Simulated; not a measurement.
# Monolayer T-SnS2, strain +4 %: surface electronic structure, part 2 of 3

Wanted: the bands by layer, the work function or ionisation potential, and valence spectra of monolayer T-SnS2, strain +4 %. Spin–orbit coupling is left out of the bands unless a step names it.

DFT, PBEsol, plane-wave PAW, scalar-relativistic; PAW set soft_1.

So far, gap on the k-mesh (eV): step 3 (relaxing the atoms) 1.62.

## Step 4: Bands by layer (continued)

Peaks of A(k,E) at the labelled points: for each region the eleven nearest the zero at most, each over 6 % of that point's highest, and the highest may be left out; weight and spread sum the levels within three half widths or 0.3 eV, so near peaks share levels. Peaks of the spectral function, the first 40 of 50 rows:

```
point  weight on  E (eV)  A (1/eV)  weight near the peak  rms spread of levels (eV)
    K      total   -6.84     1.608                     1                          0
    K      total    -3.3     3.435                     3                      0.231
    K      total   -2.84     2.093                     3                      0.231
    K      total    -0.3      3.21                     2                          0
    K      total    2.82      1.62                     1                          0
    K        top   -6.84     0.242                 0.149                          0
    K        top    -3.3     0.942                 0.877                      0.238
    K        top   -2.84     0.673                 0.877                      0.238
    K        top    -0.3      1.08                 0.673                          0
    K        top    2.82     0.546                 0.338                          0
    K     middle   -6.84     0.639                   0.4                          0
    K     middle    -3.3     0.843                 0.589                       0.16
    K     middle    -0.3     0.453                 0.281                          0
    K     middle    2.82      0.33                 0.204                          0
    Γ      total   -4.46     1.615                     1                          0
    Γ      total   -0.28     5.071                     5                      0.169
    Γ      total    2.04     1.697                     1                          0
    Γ      total    3.48     1.698                     1                          0
    Γ      total    5.18     3.274                     2                          0
    Γ        top   -4.46     0.474                 0.293                          0
    Γ        top   -0.26     1.651                 1.611                      0.169
    Γ        top    2.04      0.36                 0.208                          0
    Γ        top    3.48      0.41                 0.242                          0
    Γ        top    5.18      0.63                 0.379                          0
    Γ     middle   -4.46     0.489                 0.305                          0
    Γ     middle    -0.5     0.678                 0.653                      0.164
    Γ     middle    2.04     0.412                 0.247                          0
    Γ     middle    3.48     0.332                 0.191                          0
    Γ     middle    5.18     1.264                  0.79                          0
    M      total   -6.56     1.611                     1                          0
    M      total   -3.96     1.647                     1                          0
    M      total   -2.28     1.788                     1                          0
    M      total   -1.62      1.81                     1                          0
    M      total   -0.18     3.236                     2                      0.016
    M      total     1.6     1.655                     1                          0
    M      total    4.74     1.641                     1                          0
    M        top   -6.56     0.314                 0.194                          0
    M        top   -3.96      0.48                 0.292                          0
    M        top   -2.28     0.463                 0.253                          0
    M        top   -1.62     0.562                 0.315                          0
```

The DOS has structure finer than the step of the table below, so its rows give means over 2 eV, whole bins alone (the curve runs from -22.5 to 7.74 eV). Peaks (eV: height): total -20.6: 40.2, -10.8: 5.94, -0.2: 8.24, 6.6: 5.21; S 3p -2.5: 2.14, -1.7: 2.93, -0.2: 8.07, 2.7: 1.82; S 3s -10.8: 5.17; Sn 5p 4.7: 1.05, 5.0: 1.61, 5.7: 1.43, 6.2: 2.26; Sn 5s -6.5: 1.03, -6.1: 0.503, 2.0: 0.431, 2.7: 1.09.

DOS against E, zero at the valence-band maximum; means over each step; values in states/eV/cell:

```
E (eV)    total     S 3p     S 3s    Sn 5p    Sn 5s    Sn 4d
   -20     5.00   0.0127  0.00891  0.00132   1.5e-4     4.98
   -18        0        0        0        0        0        0
   -16        0        0        0        0        0        0
   -14   0.0277  0.00120   0.0167   9.4e-4  0.00879        0
   -12     1.14   0.0306    0.771    0.222    0.114  0.00230
   -10    0.831  0.00494    0.716   0.0844   0.0162  0.00754
    -8  0.00138   5.0e-4   1.4e-5        0   8.5e-4        0
    -6    0.816    0.295    0.103  0.00536    0.406   6.6e-4
    -4     1.02    0.602   0.0926    0.250   0.0576  0.00122
    -2     1.92     1.42   0.0632    0.401   0.0109  0.00254
     0     2.25     2.17  0.00841   0.0375  0.00275  0.00829
     2    0.998    0.568   0.0119   0.0205    0.352   4.3e-4
     4    0.432   0.0661   0.0611    0.261  0.00270   5.7e-5
     6     2.74    0.575    0.107     1.21  0.00359   1.9e-4
```

Simulated valence spectra by photon energy, shown to 13 eV, since a deeper line would dwarf them at some energies; the 100 % can be that line's tail at the edge; this run's widths, added to any smearing of the DOS itself: Gaussian 0.1 eV, Lorentzian 0.05 eV plus 0.05 an eV of depth. Table of intensity by binding energy, zero at the valence-band maximum; values in % of the maximum within 13 eV:

```
binding energy (eV)  21.2 eV  40.8 eV  1486.7 eV  8047.8 eV  9251.7 eV
               -1.0    0.570     1.08       1.17      0.519      0.500
               -0.5     1.51     2.03       1.92      0.712      0.679
                0.0     66.1     63.6       48.2       8.52       7.46
                0.5     47.8     47.3       36.7       8.62       7.87
                1.0     16.2     18.0       15.5       7.29       7.05
                1.5     27.3     31.7       27.7       15.0       14.6
                2.0     25.8     30.5       27.8       17.2       16.8
                2.5     24.8     30.2       28.2       18.8       18.4
                3.0     17.6     23.3       22.1       15.5       15.2
                3.5     19.7     26.1       25.1       18.2       17.8
                4.0     8.19     12.5       12.7       10.4       10.4
                4.5     3.56     12.0       14.2       18.1       18.9
                5.0     3.31     13.2       17.0       24.5       25.9
                5.5     3.31     12.9       17.9       28.2       30.1
                6.0     4.09     14.2       21.5       36.6       39.3
                6.5     5.69     17.5       28.7       52.4       56.4
                7.0     1.80     6.49       10.4       17.3       18.6
                7.5    0.490     3.42       4.69       5.39       5.64
                8.0    0.257     3.31       4.19       3.84       3.92
                8.5    0.170     3.87       4.65       3.90       3.92
                9.0    0.124     5.16       5.92       4.94       4.94
                9.5   0.0967     8.04       8.81       7.70       7.68
               10.0        -     16.6       17.3       16.2       16.2
               10.5        -     57.7       58.0       57.3       57.3
               11.0        -     92.8       93.1       93.3       93.3
               11.5        -     58.5       60.1       61.7       61.9
               12.0        -     38.6       41.4       44.1       44.6
               12.5        -     28.9       32.3       35.4       36.0
```

Maxima picked by a test of local sharpness, so broad peaks and shoulders can be missing; peaks within 0.45 eV of a curve's cut are left out. Valence peaks, by row, the first 40 of 52 rows:

```
photon energy (eV)  binding energy (eV)  height (% of the maximum within 13 eV)  main shell  its share (%)
              21.2                 6.48                                   5.783        S 3p          98.89
              21.2                 3.58                                   20.37        S 3p          78.24
              21.2                 2.88                                   18.71        S 3p          81.96
              21.2                 2.43                                   26.81        S 3p           82.9
              21.2                 1.98                                   26.24        S 3p          85.52
              21.2                 1.63                                   34.42        S 3p          88.91
              21.2               0.1302                                     100        S 3p          99.68
              40.8                20.53                                   540.4       Sn 4d          99.82
              40.8                10.83                                     100        S 3s          92.74
              40.8                 6.48                                   17.79        S 3s          33.54
              40.8                 5.53                                   13.02        S 3s          49.93
              40.8                 4.93                                   13.44        S 3s          56.65
              40.8                 4.68                                   13.98        S 3s          57.78
              40.8                 3.58                                   26.97        S 3p          54.36
              40.8                 2.88                                   24.43        S 3p          57.77
              40.8                 2.43                                    32.2        S 3p          63.52
              40.8                 1.98                                    31.1        S 3p          66.41
              40.8                 1.63                                    40.6        S 3p          69.37
              40.8               0.1302                                   96.14        S 3p          95.39
              1487                20.53                                   823.5       Sn 4d          99.89
              1487                10.83                                     100        S 3s          88.72
              1487                 6.48                                   29.11       Sn 5s          61.77
              1487                 5.53                                   18.23       Sn 5s           46.2
              1487                 4.98                                   17.18        S 3s          42.08
              1487                 3.58                                   26.05        S 3p          40.81
              1487                 2.88                                   23.11        S 3p          44.27
              1487                 2.43                                   29.94        S 3p          49.53
              1487                 1.98                                   28.26        S 3p          52.98
              1487                 1.63                                   35.57        S 3p           57.4
              1487               0.1302                                   72.76        S 3p          91.37
              8048                20.53                                   196.7       Sn 4d          99.58
              8048                10.83                                     100        S 3s          89.02
              8048                 6.48                                   53.12       Sn 5s          87.12
              8048                 5.53                                   28.82       Sn 5s          75.21
              8048                 4.98                                   24.73       Sn 5s          66.87
              8048                 3.58                                   19.05       Sn 5p          61.14
              8048                 2.88                                   16.04       Sn 5p          55.32
              8048                 2.43                                   19.77       Sn 5p          60.92
              8048                 2.03                                   17.49       Sn 5p          58.14
              8048                 1.63                                   19.94       Sn 5p          50.31
```

From the valence-band maximum. Planar mean, electrostatic potential against z:

```
z (Å)  planar mean, electrostatic potential (eV)
    0                                       7.00
    1                                       7.00
    2                                       7.00
    3                                       7.00
    4                                       7.00
    5                                       6.98
    6                                       6.69
    7                                      0.426
    8                                      -4.81
    9                                      -3.95
   10                                      -4.79
   11                                       1.39
   12                                       6.75
   13                                       6.99
   14                                       7.00
   15                                       7.00
   16                                       7.00
   17                                       7.00
```

The intensity has structure finer than the step of the table below, so its rows give means over 2 eV, whole bins alone (the curve runs from -22.5 to 1.44 eV). Peaks (eV: height): S K-beta -0.3: 99.7; S K-beta, E along x -0.4: 76.6; S K-beta, E along y -0.4: 76.6; S K-beta, E along z -0.2: 148; S L2,3 -10.9: 99.7.

Shapes are the site's partial DOS without matrix elements, which overweights lines from ligand s bands. Intensity against emission energy less the core level's binding energy, zero at the valence-band maximum; means over each step; values in % of the unpolarised maximum:

```
emission energy less the core level's binding energy (eV)  S K-beta  S K-beta, E along x  S K-beta, E along y  S K-beta, E along z  S L2,3
                                                      -20     0.293                0.298                0.298                0.283   0.567
                                                      -18     0.163                0.161                0.161                0.166   0.464
                                                      -16     0.197                0.190                0.190                0.212   0.956
                                                      -14     0.393                0.328                0.328                0.524    5.08
                                                      -12     0.946                0.787                0.787                 1.27    44.5
                                                      -10     0.799                0.819                0.819                0.758    34.8
                                                       -8      2.08                 2.53                 2.53                 1.17    2.37
                                                       -6      8.33                 9.79                 9.79                 5.40    6.36
                                                       -4      18.9                 20.3                 20.3                 16.1    5.69
                                                       -2      41.8                 43.6                 43.6                 38.1    4.03
                                                        0      55.9                 44.9                 44.9                 77.8   0.756
```

Sums over each group's atoms; left-over states aren't shared out by site. Site centres, by row:

```
  group  element  shell  occupied states  centre of occupied part (eV)  centre up to the window's top (eV)
layer 1        S     3s             1.78                        -10.28                              -8.763
layer 1        S     3p            4.531                        -1.805                              -0.367
layer 2       Sn     5s            1.235                        -7.301                              -3.689
layer 2       Sn     5p            2.007                        -5.319                               1.629
layer 2       Sn     4d            9.998                        -20.48                              -20.47
layer 3        S     3s             1.78                        -10.28                              -8.763
layer 3        S     3p            4.531                        -1.805                              -0.367
```

Window up to 7.7 eV. Shell moments, by row:

```
element  shell  occupied states an atom  centre of occupied part (eV)  rms width of occupied part (eV)  centre up to the window's top (eV)  rms width up to the window's top (eV)
      S     3s                     1.78                        -10.28                            2.773                              -8.763                                  5.327
      S     3p                    4.531                        -1.805                            2.184                              -0.367                                  3.419
     Sn     5s                    1.235                        -7.301                             2.79                              -3.689                                  5.235
     Sn     5p                    2.007                        -5.319                            4.203                               1.629                                  6.066
     Sn     4d                    9.998                        -20.48                            1.067                              -20.47                                  1.104
```

Cost of the run (SCF, states at listed k-points and DOS, PBEsol, SnS2, 3 atoms, k-mesh 12×12×1, cutoff 420 eV): 14 s of wall time on 4 threads of Intel Xeon at 2.50GHz (Skylake/Cascade Lake), shared host.

(Continued in part 3 of 3.)

[Logs are printed without paths, hosts, clocks, repeated set-up lines and the standing remarks that a program may print on its own settings, such as how far it seeks lower states.]

[Hosts, paths, dates, database ids (printed as entryN), source tags and the programs' standing remarks are cut or masked in the printed files.]

[Maps of the electrostatic potential energy from the program leave out the sawtooth potential of an applied field or a dipole correction, so their vacuum need not be flat; work functions include it.]
